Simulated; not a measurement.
# VCl2O: parallel and opposed starts, part 2 of 2

Aim: find out whether VCl2O carries moments, and which collinear order costs least.

Plane-wave spin-polarised DFT; first run at PBEsol with U = 3.2 eV on V d; each input names its own settings.

So far, largest site moment (μB): step 2 (order 1, typed as ferro +) 0.874; step 3 (run 2 (antiferro q=(0,0,1/2) +−)) 0.825; step 4 (start 3: antiferro q=(0,1/2,1/2) +−) 0.840.

### 5. Start 4: antiferro q=(0,1/2,0) +−

Level of this step: PBEsol with U = 3.2 eV on V d; plane-wave spin-polarised DFT, collinear, PAW, self-consistent single point; PAW set soft_1.

The shells start from the occupation matrices of the lowest run so far, in the hope that the orders share one orbital state.

This order needs a doubled cell of 8 atoms.

This run holds the same structure in another cell (c 3.518 → 7.017 Å, α 75.5 → 151.0°, β 104.5 → 149.9°).

input.yaml reads:

```yaml
crystal:
  lattice:
    - [-1.758944, 1.82108, 6.544549]
    - [3.517888, -3.64216, 13.089098]
    - [1.758944, 1.82108, -6.544549]
  atoms:
    - { symbol: V, position: [0.5, 0.0, 0.5], spin: 2.0 }
    - { symbol: V, position: [0.5, 0.5, 0.5], spin: -2.0 }
    - { symbol: Cl, position: [0.627182, 0.313591, 0.0] }
    - { symbol: Cl, position: [0.627182, 0.813591, 0.0] }
    - { symbol: Cl, position: [0.372818, 0.186409, 0.0] }
    - { symbol: Cl, position: [0.372818, 0.686409, 0.0] }
    - { symbol: O, position: [0.0, 0.0, 0.0] }
    - { symbol: O, position: [0.0, 0.5, 0.0] }
magnetization:
  spin_polarized: true
kpoints:
  mp_grid: { grid: [10, 5, 10] }
hamiltonian:
  xc: pbesol
  hubbard:
    occupation_matrices:
      a0_more:
        matrix:
          - [0.8406, 0.0, 0.0, -0.2701, 0.0]
          - [0.0, 0.3133, 0.0, 0.0, 0.0]
          - [0.0, 0.0, 0.2848, 0.0, 0.0]
          - [-0.2701, 0.0, 0.0, 0.5135, 0.0]
          - [0.0, 0.0, 0.0, 0.0, 0.2921]
      a0_less:
        matrix:
          - [0.1111, 0.0, 0.0, 0.104, 0.0]
          - [0.0, 0.2572, 0.0, 0.0, 0.0]
          - [0.0, 0.0, 0.1868, 0.0, 0.0]
          - [0.104, 0.0, 0.0, 0.2478, 0.0]
          - [0.0, 0.0, 0.0, 0.0, 0.1908]
    sites:
      - { site: 0, l: d, u_eff: 3.2, starting_ns: [{ spin: up, occupation_matrix: a0_more }, { spin: down, occupation_matrix: a0_less }] }
      - { site: 1, l: d, u_eff: 3.2, starting_ns: [{ spin: up, occupation_matrix: a0_less }, { spin: down, occupation_matrix: a0_more }] }
    projectors: ortho-atomic
  pseudopotentials: { kind: paw, paw: { folder: soft_1 }, xc_functional: pbe }
scf:
  occupations: { method: fermi_dirac, width: 0.05 }
  lower_state_search: "off"
checkpoint:
  write: ground.run
  compress: false
  write_wavefunctions: false
  write_every: 100000
```

Command:

```bash
> dft run input.yaml --threads 4 --pin off --max-ram 8192MiB --backend cpu --events-out ev --progress --plain --runs-dir out
```

Numbers of over 12 decimals in the logs are rounded to 6 here.

Output:

```text
[...]
Crystal: 8 atoms, lattice volume = 167.707 Å³
Basis set: ecut = 420 eV, 3269 PW (Γ), FFT grids on a1+a3, a2+2a3, a3
Bands: 43, of which v1, the nominal top of the filled ones, is band 33 counted from 1 (32 counted from 0)
Symmetry: 4 space group operations
[...]
k-points: 141 of 500
[...]
Starting moments: Σ|m| = 4 μB on 2 of 8 sites
[...]
Free energy (F): -11137.718135 eV
[...]
Internal energy: -11137.718134 eV  (E = F + TS)
E sigma→0 (E₀):  -11137.718134 eV
Entropy (-TS):   -0.000001 eV (-0.000 meV/atom)
Fermi energy:    3.141935 eV
[...]
--- Specified on-site occupations, and those of the state reported ---
  electrons in the specified blocks: 6.4760 specified, 6.4763 found
[...]
Occupation matrices written to <dir>
[key lines of the parts left out:]
SCF converged after 15 iterations
Magnetization: 0.0000 μB (33.0000 up, 33.0000 down)
```

Run time: 40 s. Hardware: 4 threads of Arm Neoverse N1, shared host; peak memory 1.6 GiB; 2.6 min of CPU time.

The run ends antiferromagnetic, with moments up to 0.852 μB, 0.680 meV an atom above the first run in free energy.

### 6. The states side by side

Lowest of the starts tried; no proof of the ground state. Ranking, by row:

```
               typed order        final state  order kept  energy over the lowest (meV an atom)  energy (meV a magnetic atom)  largest moment (μB)  net moment (μB a cell)  atoms
                   ferro +      ferromagnetic         yes                                     0                             0                0.874                       1      4
  antiferro q=(0,1/2,0) +-  antiferromagnetic         yes                                  0.68                          2.72                0.852                       0      8
antiferro q=(0,1/2,1/2) +-  antiferromagnetic         yes                                 1.763                         7.053                 0.84                       0      8
  antiferro q=(0,0,1/2) +-  antiferromagnetic         yes                                 1.874                         7.496                0.825                       0      8
```

### 7. Against a Heisenberg model

Couplings from a run on the lowest state (constrained moments), the nearest shells, then any above a tenth of the largest J:

```
pair  distance (Å)  mean J (meV)  range within the shell (meV)
 V–V          3.52         0.593                             0
 V–V          3.64          1.60                             0
 V–V          5.06         0.137                             0
 V–V          7.02       0.00243                             0
 V–V          7.04        -0.300                             0
 V–V          7.28         0.184                             0
 V–V          7.92        4.9e-4                             0
 V–V          8.09      -0.00492                             0
```

With E = −Σ J e·e over ordered pairs, summed pair by pair out to 11.35 Å, the orders cost (meV a magnetic atom):

```
               typed order  self-consistent  from the couplings
                   ferro +              0.0                 0.0
  antiferro q=(0,1/2,0) +-              2.7                 3.5
antiferro q=(0,1/2,1/2) +-              7.1                 7.6
  antiferro q=(0,0,1/2) +-              7.5                 8.8
```

### 8. Outcome

| Property | Result |
| --- | --- |
| lowest state found | ferromagnetic (typed ferro +) |
| largest site moment in that state | 0.874 μB |
| net moment a cell in that state | 1 μB |
| next state | antiferromagnetic, 2.72 meV a magnetic atom higher |

What this shows: Of the runs that finished, the ferromagnetic state from the start «ferro +» lies lowest, with moments up to 0.874 μB, 2.7 meV a magnetic atom below the next, an antiferromagnetic state. The moments on V change by no more than 6 % between the orders, so they keep their size. A coupling run on the lowest state with moments reads a negative rotation (-0.083 meV a cell at q = (0.00, 0.10, 0.00) of its cell, a point of a coarse mesh), so another order, collinear or not, may lie lower; for orders in the ranking the self-consistent energies outweigh this reading. The couplings rank the orders as the self-consistent runs do; the largest miss is 1.35 meV, on an order at 7.50 meV.

**Limits.** Only 4 distinct end states were reached, which is no proof of the ground state: further patterns and wavevectors are not in the ranking. The cell is a computed entry of a database, at its computed volume; whether it is the phase that this substance takes at low temperature was not checked, so the results belong to this structure alone.

[Logs and program files are shortened in this print: banners, set-up blocks, solver, clock and traceback lines can be left out without a mark of their own.]

[Logs are printed without paths, hosts, clocks, repeated set-up lines and the standing remarks that a program may print on its own settings, such as how far it seeks lower states.]

[Hosts, paths, dates, database ids (printed as entryN), source tags and the programs' standing remarks are cut or masked in the printed files.]

[Where a cell is said to come from a database of computed structures, the database is the Materials Project.]
